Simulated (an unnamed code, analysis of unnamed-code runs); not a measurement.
# V_Al (−1) in a 54-atom cell of AlAs (F-43m)

Aim: the structure, spin and electronic states of V_Al in AlAs (F-43m) with charge −1. The model is a cell of 54 host atoms with 1 Al taken out.

Method: plane-wave PAW DFT, PBE; relaxation and single points of a defect supercell at fixed charge in a uniform background, in the unnamed code.

**1. Starting point**

The cell holds 53 atoms: 26 Al and 27 As. Cell: a = 12.150 Å, b = 12.150 Å, c = 12.150 Å, α = 60.0°, β = 60.0°, γ = 60.0°. It derives from AlAs (space group F-43m). Nearest the centre at fractional (0.333, 0.667, 0.667): As30 at 2.48 Å, As34 at 2.48 Å, As18 at 2.48 Å, As35 at 2.48 Å, Al50 at 4.05 Å, Al46 at 4.05 Å, Al23 at 4.05 Å, Al31 at 4.05 Å. The cell carries charge −1.

Structure file:

```xyz
53
Lattice="0.0000 8.5915 8.5915 8.5915 0.0000 8.5915 8.5915 8.5915 0.0000" Properties=species:S:1:pos:R:3 pbc="T T T"
Al    0.0000    0.0000    0.0000
As    1.4319    1.4319    1.4319
Al    2.8638    2.8638    0.0000
As    4.2957    4.2957    1.4319
Al    5.7276    5.7276    0.0000
As    7.1596    7.1596    1.4319
Al    2.8638    0.0000    2.8638
As    4.2957    1.4319    4.2957
Al    5.7276    2.8638    2.8638
As    7.1596    4.2957    4.2957
Al    8.5915    5.7276    2.8638
As   10.0234    7.1596    4.2957
Al    5.7276    0.0000    5.7276
As    7.1596    1.4319    7.1596
Al    8.5915    2.8638    5.7276
As   10.0234    4.2957    7.1596
Al   11.4553    5.7276    5.7276
As   12.8872    7.1596    7.1596
Al    0.0000    2.8638    2.8638
As    1.4319    4.2957    4.2957
Al    2.8638    5.7276    2.8638
As    4.2957    7.1596    4.2957
Al    5.7276    8.5915    2.8638
As    7.1596   10.0234    4.2957
Al    2.8638    2.8638    5.7276
As    4.2957    4.2957    7.1596
Al    5.7276    5.7276    5.7276
As    7.1596    7.1596    7.1596
Al    8.5915    8.5915    5.7276
As   10.0234   10.0234    7.1596
Al    5.7276    2.8638    8.5915
As    7.1596    4.2957   10.0234
Al    8.5915    5.7276    8.5915
As   10.0234    7.1596   10.0234
As   12.8872   10.0234   10.0234
Al    0.0000    5.7276    5.7276
As    1.4319    7.1596    7.1596
Al    2.8638    8.5915    5.7276
As    4.2957   10.0234    7.1596
Al    5.7276   11.4553    5.7276
As    7.1596   12.8872    7.1596
Al    2.8638    5.7276    8.5915
As    4.2957    7.1596   10.0234
Al    5.7276    8.5915    8.5915
As    7.1596   10.0234   10.0234
Al    8.5915   11.4553    8.5915
As   10.0234   12.8872   10.0234
Al    5.7276    5.7276   11.4553
As    7.1596    7.1596   12.8872
Al    8.5915    8.5915   11.4553
As   10.0234   10.0234   12.8872
Al   11.4553   11.4553   11.4553
As   12.8872   12.8872   12.8872
```

The host's dielectric constants go in as inputs: 9.51 for the electrons alone, 11.54 with the ions, computed on the host (DFPT, PBEsol, on the r2SCAN cell), and a cell off the functional's own equilibrium shifts the ionic part.

The cell's shortest repeat is 12.2 Å.

The total moment is held at 2 μB.

**2. Relaxation, PBE**

Each atom starts 0.05 Å or so off its site in a random direction: a symmetric start keeps its symmetry, and would miss off-centre moves and Jahn–Teller distortions. Forces are taken at the zone centre alone. The cell holds 1 electron more than the neutral one, with a uniform background that keeps it neutral on the whole. The moment is locked at 2 μB to get this spin state; other moments, where tried, are runs of their own.

The input, qm1_M2.relax_smeared/input.yaml:

```yaml
crystal:
  lattice:
    - [0.0, 2.86382453, 2.86382453]
    - [2.86382453, 0.0, 2.86382453]
    - [2.86382453, 2.86382453, 0.0]
  atoms:
    - { symbol: Al, position: [0.0, 0.0, 0.0] }
    - { symbol: As, position: [0.25, 0.25, 0.25] }
  supercell: [3, 3, 3]
  defects: [{ vacancy: 34 }]
total_charge: -1
basis:
  ecutwfc: 420
  xc_grid: 2
hamiltonian:
  xc: pbe
  pseudopotentials: { kind: paw, paw: { folder: soft_1 } }
kpoints:
  mp_grid: { grid: [1, 1, 1] }
magnetization:
  spin_polarized: true
  initial_magnetization: 2
  spin_locking: { lock_magnetization: hard }
scf:
  occupations: { method: fermi_dirac, width: 0.01 }
  max_iter: 100
output:
  forces: true
  charged_corrections: { epsilon: 9.51, static_epsilon: 11.54 }
relax:
  f_tol: 0.01
  max_steps: 80
  random_displacement: { amplitude: 0.05, seed: 8929 }
checkpoint:
  write: "../qm1_M2.relax_smeared.run"
  compress: false
  write_wavefunctions: true
  write_every: 100000
```

On the command line:

```
dft run input.yaml --threads 4 --pin off --max-ram 7536MiB --backend cpu --events-out ev --progress --plain --runs-dir out
```

Numbers of over 12 decimals in the logs are rounded to 6 here.

Log:

```text
[... repeated set-up lines and file paths are left out, and long positions are rounded to six places ...]
Engine: dft, aarch64-unknown-linux-gnu
Pseudopotentials: kind: paw
Pseudopotential: Al, paw, valence charge 3, recommended cutoff 420 eV (normal), soft_1/Al.paw
Pseudopotential: As, paw, valence charge 15, recommended cutoff 420 eV (normal), soft_1/As.paw
Functional definition: PBE
  parameter kappa = 0.804
  parameter beta = 0.066725
  exchange = pbe_x(kappa = kappa, mu = beta*pi^2/3)
  correlation = pbe_c(beta = beta)
Crystal: 53 atoms, lattice volume = 1268.332 Å³
Basis set: ecut = 420 eV, 24933 PW (Γ), exchange–correlation on 180×180×180 points (8 copies of the dense FFT grid, shifted against one another)
Bands: 296, of which v1, the nominal top of the filled ones, is band 242 counted from 1 (241 counted from 0)
Symmetry: 1 space group operations
k-points: 1
Non-local potential: Al, projectors of the file, l = 0: 2, l = 1: 2, l = 2: 1
Non-local potential: As, projectors of the file, l = 0: 2, l = 1: 2, l = 2: 3, l = 3: 1
PAW form: soft (Blöchl's): semilocal exchange-correlation on the pseudo side does not see the compensation charge
PAW one-centre angular grid: Al, 110 points (default); XC on 64 Gauss nodes
PAW one-centre angular grid: As, 590 points (default); XC on 64 Gauss nodes
Initial density: superposition of atomic densities (chi_scale 0.1, normalization cell)
Starting moments: Σ|m| = 2 μB on 53 of 53 sites
Initial wavefunctions: pseudopotential atomic-orbital guess
Functional: x = pbe(κ = 0.804, μ = 0.219515), c = pbe(β = 0.066725)
SCF iter   1: F=—  HF=-145101.464226 eV  |F-HF|=—  |Δ(HF+E_count)|=         —  Δρ=2.07e-2 (↑2.07e-2 ↓1.95e-2)  dr2=2.52e1  dr2_m=1.74e-1  M=2.000 μB ∫|m|=2.030 μB  β_m=0.30  ethr=3.10e-3  ⟨swp⟩=6.0  Hψ=2168  notcnv=0  defer=16
preconditioner: auto → Resta (q_TF=auto, 2.324 Å⁻¹)  ε∞=4.5  [insulator: Δε(μ)=0.062 eV  Ē_g=8.123 eV  σ=0.010 eV  W_gap=0.92  n_scr=282 (ndim 8)  ℏωp=15.3 eV  f_vac=0.000  D(μ)=8.38/eV (n_scr^D=26)  ε∞_Penn≈4.5]
spin=Collinear: Resta preconditioning applied to the charge; magnetization (m = ρ↑ − ρ↓) channel mixes plain (no charge-response kernel on spin).
SCF iter   2: F=—  HF=-145098.904283 eV  |F-HF|=—  |Δ(HF+E_count)|=    2.56e0  Δρ=1.55e-2 (↑1.55e-2 ↓1.46e-2)  dr2=1.37e1  dr2_m=8.25e-2  M=2.000 μB ∫|m|=2.030 μB  β_m=0.65  ethr=3.10e-3  ⟨swp⟩=1.0  Hψ=682  notcnv=0  defer=49
SCF iter   3: F=—  HF=-145096.118262 eV  |F-HF|=—  |Δ(HF+E_count)|=    2.79e0  Δρ=5.15e-3 (↑3.06e-3 ↓5.15e-3)  dr2=1.03e0  dr2_m=6.05e-2  M=2.000 μB ∫|m|=2.114 μB  β_m=0.61  ethr=2.82e-3  ⟨swp⟩=2.0  Hψ=864  notcnv=0  defer=50
SCF iter   4: F=—  HF=-145096.099819 eV  |F-HF|=—  |Δ(HF+E_count)|=   1.84e-2  Δρ=1.61e-3 (↑1.52e-3 ↓1.61e-3)  dr2=1.93e-1  dr2_m=1.97e-3  M=2.000 μB ∫|m|=2.111 μB  β_m=0.81  ethr=2.13e-4  ⟨swp⟩=2.0  Hψ=942  notcnv=0  defer=92
SCF iter   5: F=—  HF=-145096.210293 eV  |F-HF|=—  |Δ(HF+E_count)|=   1.10e-1  Δρ=2.39e-3 (↑5.27e-4 ↓2.39e-3)  dr2=2.78e-1  dr2_m=1.57e-2  M=2.000 μB ∫|m|=2.137 μB  β_m=0.79  ethr=3.98e-5  ⟨swp⟩=4.0  Hψ=796  notcnv=0  defer=92
SCF iter   6: F=—  HF=-145096.213427 eV  |F-HF|=—  |Δ(HF+E_count)|=   3.13e-3  Δρ=1.07e-3 (↑3.37e-4 ↓1.07e-3)  dr2=7.61e-2  dr2_m=2.84e-3  M=2.000 μB ∫|m|=2.128 μB  β_m=0.77  ethr=3.98e-5  ⟨swp⟩=2.0  Hψ=770  notcnv=0  defer=92
SCF iter   7: F=—  HF=-145096.213817 eV  |F-HF|=—  |Δ(HF+E_count)|=   3.90e-4  Δρ=3.99e-4 (↑1.93e-4 ↓3.99e-4)  dr2=6.13e-3  dr2_m=4.64e-4  M=2.000 μB ∫|m|=2.122 μB  β_m=0.88  ethr=1.57e-5  ⟨swp⟩=2.0  Hψ=744  notcnv=0  defer=92
SCF iter   8: F=—  HF=-145096.216279 eV  |F-HF|=—  |Δ(HF+E_count)|=   2.46e-3  Δρ=3.92e-4 (↑7.74e-5 ↓3.92e-4)  dr2=8.24e-3  dr2_m=4.26e-4  M=2.000 μB ∫|m|=2.120 μB  β_m=0.88  ethr=1.27e-6  ⟨swp⟩=2.0  Hψ=779  notcnv=0  defer=92
SCF iter   9: F=—  HF=-145096.216441 eV  |F-HF|=—  |Δ(HF+E_count)|=   1.62e-4  Δρ=1.56e-4 (↑3.54e-5 ↓1.56e-4)  dr2=1.17e-3  dr2_m=7.22e-5  M=2.000 μB ∫|m|=2.121 μB  β_m=0.71  ethr=1.27e-6  ⟨swp⟩=2.0  Hψ=743  notcnv=0  defer=92
SCF iter  10: F=—  HF=-145096.216726 eV  |F-HF|=—  |Δ(HF+E_count)|=   2.84e-4  Δρ=8.16e-5 (↑2.55e-5 ↓8.16e-5)  dr2=3.93e-4  dr2_m=1.81e-5  M=2.000 μB ∫|m|=2.121 μB  β_m=0.86  ethr=2.42e-7  ⟨swp⟩=2.0  Hψ=836  notcnv=0  defer=92
SCF iter  11: F=—  HF=-145096.216739 eV  |F-HF|=—  |Δ(HF+E_count)|=   1.34e-5  Δρ=7.22e-5 (↑1.27e-5 ↓7.22e-5)  dr2=3.56e-4  dr2_m=1.47e-5  M=2.000 μB ∫|m|=2.121 μB  β_m=0.81  ethr=8.12e-8  ⟨swp⟩=2.0  Hψ=831  notcnv=0  defer=92
SCF iter  12: F=—  HF=-145096.216737 eV  |F-HF|=—  |Δ(HF+E_count)|=   2.14e-6  Δρ=5.46e-5 (↑9.47e-6 ↓5.46e-5)  dr2=2.11e-4  dr2_m=8.17e-6  M=2.000 μB ∫|m|=2.121 μB  β_m=0.67  ethr=7.35e-8  ⟨swp⟩=2.0  Hψ=635  notcnv=0  defer=92
SCF iter  13: F=—  HF=-145096.216727 eV  |F-HF|=—  |Δ(HF+E_count)|=   9.89e-6  Δρ=7.03e-6 (↑5.86e-6 ↓7.03e-6)  dr2=2.13e-5  dr2_m=5.05e-8  M=2.000 μB ∫|m|=2.121 μB  β_m=0.78  ethr=4.36e-8  ⟨swp⟩=2.0  Hψ=664  notcnv=0  defer=92
SCF iter  14: F=—  HF=-145096.216726 eV  |F-HF|=—  |Δ(HF+E_count)|=   8.59e-7  Δρ=1.02e-5 (↑3.53e-6 ↓1.02e-5)  dr2=1.04e-5  dr2_m=2.67e-7  M=2.000 μB ∫|m|=2.121 μB  β_m=0.73  ethr=4.41e-9  ⟨swp⟩=2.0  Hψ=975  notcnv=0  defer=92
SCF iter  15: F=—  HF=-145096.216725 eV  |F-HF|=—  |Δ(HF+E_count)|=   1.25e-6  Δρ=9.65e-6 (↑2.38e-6 ↓9.65e-6)  dr2=5.12e-6  dr2_m=2.71e-7  M=2.000 μB ∫|m|=2.121 μB  β_m=0.84  ethr=2.15e-9  ⟨swp⟩=2.0  Hψ=971  notcnv=0  defer=92
SCF iter  16: F=—  HF=-145096.216725 eV  |F-HF|=—  |Δ(HF+E_count)|=   2.30e-7  Δρ=2.75e-6 (↑1.11e-6 ↓2.75e-6)  dr2=6.03e-7  dr2_m=1.91e-8  M=2.000 μB ∫|m|=2.121 μB  β_m=0.92  ethr=5.17e-10  ⟨swp⟩=2.0  Hψ=1692  notcnv=0
SCF iter  17: F=-145096.216724 eV  HF=-145096.216725 eV  |F-HF|=3.28e-7  |Δ(HF+E_count)|=   2.15e-8  Δρ=2.14e-6 (↑6.32e-7 ↓2.14e-6)  dr2=3.67e-7  dr2_m=1.15e-8  M=2.000 μB ∫|m|=2.121 μB  ethr=1.25e-10  ⟨swp⟩=3.0  Hψ=1569  notcnv=0
SCF 1 converged in 17 iterations: F = -145096.216724 eV  dr2 = 3.67e-7
  greatest PAW one-centre occupation: 0.999 electrons in one spin orbital (limit 2), on the As atom at site 29 (counted from 0), in its partial waves of l = 2
relax step   1: F+E_penalty+E_count = -145096.21672431 eV  Δ(F+E_penalty+E_count) = +0.000e0 eV  max|allowed force component| = 1.026e0 eV/Å  Δτ_max = 0.0000 Å  (17 SCF iters, dr2 threshold 2.50e-6 eV, accepted)
[... the SCF cycles and remarks between the steps are left out from here to the last step ...]
relax step   2: F+E_penalty+E_count = -145096.80825811 eV  Δ(F+E_penalty+E_count) = -5.915e-1 eV  max|allowed force component| = 2.170e-1 eV/Å  Δτ_max = 0.0984 Å  (9 SCF iters, dr2 threshold 6.58e-5 eV, accepted)
relax step   3: F+E_penalty+E_count = -145096.85779888 eV  Δ(F+E_penalty+E_count) = -4.954e-2 eV  max|allowed force component| = 1.625e-1 eV/Å  Δτ_max = 0.2000 Å  (11 SCF iters, dr2 threshold 2.94e-6 eV, accepted)
relax step   4: F+E_penalty+E_count = -145096.87521418 eV  Δ(F+E_penalty+E_count) = -1.742e-2 eV  max|allowed force component| = 7.777e-2 eV/Å  Δτ_max = 0.0507 Å  (9 SCF iters, dr2 threshold 1.65e-6 eV, accepted)
relax step   5: F+E_penalty+E_count = -145096.88394231 eV  Δ(F+E_penalty+E_count) = -8.728e-3 eV  max|allowed force component| = 6.060e-2 eV/Å  Δτ_max = 0.0476 Å  (8 SCF iters, dr2 threshold 1.38e-6 eV, accepted)
relax step   6: F+E_penalty+E_count = -145096.88599646 eV  Δ(F+E_penalty+E_count) = -2.054e-3 eV  max|allowed force component| = 1.438e-1 eV/Å  Δτ_max = 0.2000 Å  (9 SCF iters, dr2 threshold 8.41e-7 eV, accepted)
relax step   7: F+E_penalty+E_count = -145096.89402539 eV  Δ(F+E_penalty+E_count) = -8.029e-3 eV  max|allowed force component| = 7.152e-2 eV/Å  Δτ_max = 0.0877 Å  (7 SCF iters, dr2 threshold 1.26e-5 eV, accepted)
relax step   8: F+E_penalty+E_count = -145096.90068010 eV  Δ(F+E_penalty+E_count) = -6.655e-3 eV  max|allowed force component| = 1.986e-2 eV/Å  Δτ_max = 0.1082 Å  (7 SCF iters, dr2 threshold 1.27e-6 eV, accepted)
SCF iter   1: F=—  HF=-145096.901075 eV  |F-HF|=—  |Δ(HF+E_count)|=         —  Δρ=2.24e-4 (↑2.04e-4 ↓2.24e-4)  dr2=2.01e-3  dr2_m=2.46e-4  M=2.000 μB ∫|m|=2.157 μB  β_m=0.30  ethr=7.31e-6  ⟨swp⟩=6.0  Hψ=1382  notcnv=0  defer=92
SCF iter   2: F=—  HF=-145096.901069 eV  |F-HF|=—  |Δ(HF+E_count)|=   5.66e-6  Δρ=1.48e-4 (↑1.48e-4 ↓1.45e-4)  dr2=7.72e-4  dr2_m=1.13e-4  M=2.000 μB ∫|m|=2.157 μB  β_m=0.56  ethr=4.16e-7  ⟨swp⟩=2.0  Hψ=711  notcnv=0  defer=92
SCF iter   3: F=—  HF=-145096.901152 eV  |F-HF|=—  |Δ(HF+E_count)|=   8.21e-5  Δρ=4.28e-5 (↑3.81e-5 ↓4.28e-5)  dr2=7.62e-5  dr2_m=8.17e-6  M=2.000 μB ∫|m|=2.157 μB  β_m=0.60  ethr=1.60e-7  ⟨swp⟩=2.0  Hψ=764  notcnv=0  defer=92
SCF iter   4: F=—  HF=-145096.901468 eV  |F-HF|=—  |Δ(HF+E_count)|=   3.16e-4  Δρ=1.03e-5 (↑1.03e-5 ↓9.65e-6)  dr2=3.91e-6  dr2_m=2.42e-7  M=2.000 μB ∫|m|=2.157 μB  β_m=0.73  ethr=1.57e-8  ⟨swp⟩=2.5  Hψ=801  notcnv=0  defer=92
SCF iter   5: F=—  HF=-145096.901470 eV  |F-HF|=—  |Δ(HF+E_count)|=   2.29e-6  Δρ=3.49e-6 (↑3.03e-6 ↓3.49e-6)  dr2=7.71e-7  dr2_m=3.57e-8  M=2.000 μB ∫|m|=2.157 μB  β_m=0.78  ethr=8.09e-10  ⟨swp⟩=2.0  Hψ=800  notcnv=0  defer=92
iter 6 did not close the SCF: its close was put off for a magnetic moment that had not settled (scf_convergence_deferred on its scf_iter line)
SCF iter   6: F=-145096.901471 eV  HF=-145096.901470 eV  |F-HF|=4.25e-8  |Δ(HF+E_count)|=   2.48e-7  Δρ=9.42e-7 (↑9.42e-7 ↓9.30e-7)  dr2=5.41e-8  dr2_m=1.02e-9  M=2.000 μB ∫|m|=2.157 μB  β_m=0.86  ethr=2.07e-11  ⟨swp⟩=2.0  Hψ=1875  notcnv=0
SCF iter   7: F=-145096.901471 eV  HF=-145096.901471 eV  |F-HF|=1.66e-9  |Δ(HF+E_count)|=   5.72e-8  Δρ=3.18e-7 (↑3.08e-7 ↓3.18e-7)  dr2=6.10e-9  dr2_m=8.60e-11  M=2.000 μB ∫|m|=2.157 μB  ethr=1.12e-11  ⟨swp⟩=1.5  Hψ=1586  notcnv=0
SCF 9 converged in 7 iterations: F = -145096.901471 eV  dr2 = 6.10e-9
relax step   9: F+E_penalty+E_count = -145096.90147055 eV  Δ(F+E_penalty+E_count) = -7.905e-4 eV  max|allowed force component| = 7.415e-3 eV/Å  Δτ_max = 0.0195 Å  (7 SCF iters, accepted)
NSCF: frozen V_eff on 1 k-points
the band table was solved once a step of the walk had ended and its energy, with any forces and stress, was formed, with the checks that follow a solve (2316 applications of the Hamiltonian). They found nothing against the state; [...]
SCF converged after 7 iterations
Stability checked in part: among states of this total moment the steps that led to this state did not find it unstable. No probe was made; neither looks for a lower state of another moment (fixed_total_moment; see scf.lower_state_search)
Magnetization: 2.0000 μB (243.0000 up, 241.0000 down)
Absolute magnetization: 2.1521 μB (∫|ρ↑−ρ↓|, with the PAW one-centre terms)
Spin contamination: 0.0068 ħ² per cell (⟨S²⟩ above its minimum at these occupations)
Per-site moments (μB) at R_I (Å): [(0.000211901, 1.023438), (0.000816499, 1.024941), (3.5643153510520767e-5, 1.021518), [... 50 left out ...]
Free energy (F): -145096.901471 eV
Harris-Foulkes:  -145096.901471 eV  (|F-HF|=1.66e-9)
Internal energy: -145096.901449 eV  (E = F + TS)
E sigma→0 (E₀):  -145096.901460 eV
Entropy (-TS):   -0.000022 eV (-0.000 meV/atom)
Fermi energy:    6.317588 (↑ 6.758852, ↓ 6.317588) eV
--- Per-component energies (eV) ---
  E_band       = -7472.721064
  E_kinetic    = 3256.206567
  E_local      = -65255.760255  (includes V_loc(G=0)·N_el)
  E_nonlocal   = -10361.573978
  E_hartree    = 35389.349406
  E_xc         = -2887.727658
  E_vxc        = -2758.644620  (∫ρ·V_xc dr)
  E_paw        = -66573.068467  (= ΣΔE_a)
  E_vpaw       = -3131.648112  (= ΣTr[D̂ρ^β])
  E_aug_tail   = -0.000177  (compensation charges beyond the density's cutoff)
  E_ewald      = -38664.326887
  E_smearing   = -0.000022  (= −TS)
  E_closure    = -0.000000  (closes the sum)
  E_deformation_potential = -12.048136  (in the stress; not in F)
  Σ components = -145096.901471   (vs F -145096.901471, Δ=0.00e0)
--- Forces (eV/Å), atoms counted from 1 ---
  atom   1  Al     0.00181706     0.00179630    -0.00121552
  atom   2  As    -0.00027793    -0.00139444     0.00057214
  [... 2 atoms left out ...]
  atom   5  Al    -0.00413967     0.00263882    -0.00645898
  [... 12 atoms left out ...]
  atom  18  As     0.00220155    -0.00368792    -0.00146976
  [... 4 atoms left out ...]
  atom  23  Al    -0.00464068     0.00741329    -0.00359663
  [... 1 atom left out ...]
  atom  25  Al    -0.00274860    -0.00136135     0.00296679
  [... 4 atoms left out ...]
  atom  30  As     0.00164161     0.00030959    -0.00220729
  atom  31  Al    -0.00229748    -0.00113293     0.00119520
  [... 2 atoms left out ...]
  atom  34  As     0.00141418     0.00580719    -0.00669387
  atom  35  As     0.00042359    -0.00033531     0.00067373
  [... 10 atoms left out ...]
  atom  46  Al     0.00378580    -0.00277668    -0.00633612
  [... 5 atoms left out ...]
  atom  52  Al     0.00699019    -0.00280288    -0.00343518
  [... 1 atom left out ...]
  max |Σ_I F_I| component: 1.99e-6 eV/Å
--- Charged-cell corrections in eV (Makov–Payne, q = -1.000 e, ε = 11.540) ---
  F (periodic)     = -145096.901471  (uncorrected; the corrections below are reported, never added to it)
  E_corr1          = +0.166473  (monopole, q²α_M/2εL)
  F Makov-Payne    = -145096.734997  (F + E_corr1; no measured alignment; for a localised charge, not one spread in a band: unchecked)
  no potential alignment in this run, which stands beside a crystal: run the host's input off dft write-host-input, and read the two finished runs by dft place-levels (neither reads a slab, a wire or a sheet, whose cell leaves a vacuum)
--- Band table (eV) ---
  k-point 0 ↑: bands = ["-28.7418", "-28.7412", "-28.7410", "-28.7371", [... 288 left out ...] "11.0702", "11.0705", "11.0895", "11.7796"]
  k-point 0 ↓: bands = ["-28.7258", "-28.7251", "-28.7250", "-28.7223", [... 288 left out ...] "11.1335", "11.1342", "11.1602", "11.7915"]
--- Relaxed structure (9 steps of the walk, 9 accepted, 0 SCFs on fresh bases) ---
  F+E_penalty+E_count = -145096.90147055 eV   max|allowed force component| = 7.415e-3 eV/Å
  atoms:
    - { symbol: Al, position: [0.000451, 0.000109, -0.001959] }
    - { symbol: As, position: [0.083679, 0.083833, 0.081548] }
    [... 2 atoms left out ...]
    - { symbol: Al, position: [0.000891, -0.000196, 0.664084] }
    [... 12 atoms left out ...]
    - { symbol: As, position: [0.067697, 0.754612, 0.755969] }
    [... 4 atoms left out ...]
    - { symbol: Al, position: [0.334189, 0.000126, 0.664014] }
    [... 1 atom left out ...]
    - { symbol: Al, position: [0.333920, 0.330010, 0.001154] }
    [... 4 atoms left out ...]
    - { symbol: As, position: [0.421237, 0.400452, 0.756192] }
    - { symbol: Al, position: [0.333900, 0.667812, 0.001135] }
    [... 2 atoms left out ...]
    - { symbol: As, position: [0.407213, 0.740793, 0.444206] }
    - { symbol: As, position: [0.421195, 0.755015, 0.756201] }
    [... 10 atoms left out ...]
    - { symbol: Al, position: [0.666333, 0.334573, 0.663937] }
    [... 5 atoms left out ...]
    - { symbol: Al, position: [0.666307, 0.668055, 0.663941] }
    [... 1 atom left out ...]
```

Wall time 2.9 min (4 threads of Arm Neoverse V2, shared host); peak memory 2.5 GiB; 11 min of CPU time.

The steps of the relaxation:

```
step  energy less that of the first step (eV)  largest force component (eV/Å)
   1                                   0.0000                          1.0263
   2                                  -0.5915                          0.2170
   3                                  -0.6411                          0.1625
   4                                  -0.6585                          0.0778
   5                                  -0.6672                          0.0606
   6                                  -0.6693                          0.1438
   7                                  -0.6773                          0.0715
   8                                  -0.6840                          0.0199
   9                                  -0.6847                          0.0074
```

The atoms that moved most (Å, from the sites as typed, ahead of the random displacement, the mean shift of all atoms taken out):

```csv
atom,dx,dy,dz,length
As34,0.158,0.159,-0.157,0.274
As30,-0.086,0.096,-0.097,0.161
As35,0.096,0.096,0.086,0.161
As18,0.091,-0.079,-0.091,0.151
Al33,0.079,0.078,0.094,0.146
Al21,-0.094,0.078,-0.079,0.146
Al50,0.077,-0.095,-0.076,0.144
As20,-0.001,0.029,-0.030,0.042
```

The largest force component ends at 0.0074 eV/Å, within the tolerance of 0.01 eV/Å. The energy fell by 0.68 eV, counted from the randomly displaced start.

Neighbours of the ideal centre at the end:

```
atom  distance (Å)
As34         2.207
As18         2.635
As35         2.636
As30         2.641
Al21         3.941
Al50         3.941
Al33         3.943
Al52         4.038
Al46         4.041
Al23         4.041
 Al5         4.044
Al29         4.046
Al17         4.046
Al31         4.074
Al25         4.077
Al13         4.078
```

(Continued in part 2 of 2.)

[Logs are printed without paths, hosts, clocks, repeated set-up lines and the standing remarks that a program may print on its own settings, such as how far it seeks lower states.]

[Hosts, paths, dates, database ids (printed as entryN), source tags and the programs' standing remarks are cut or masked in the printed files.]

[A defect's name tells the site on which it was built; relaxed atoms can leave that site.]

[For some hosts the program warned that the k-mesh of the response run may be too coarse for force constants and the static dielectric constant; such warnings are not shown here.]
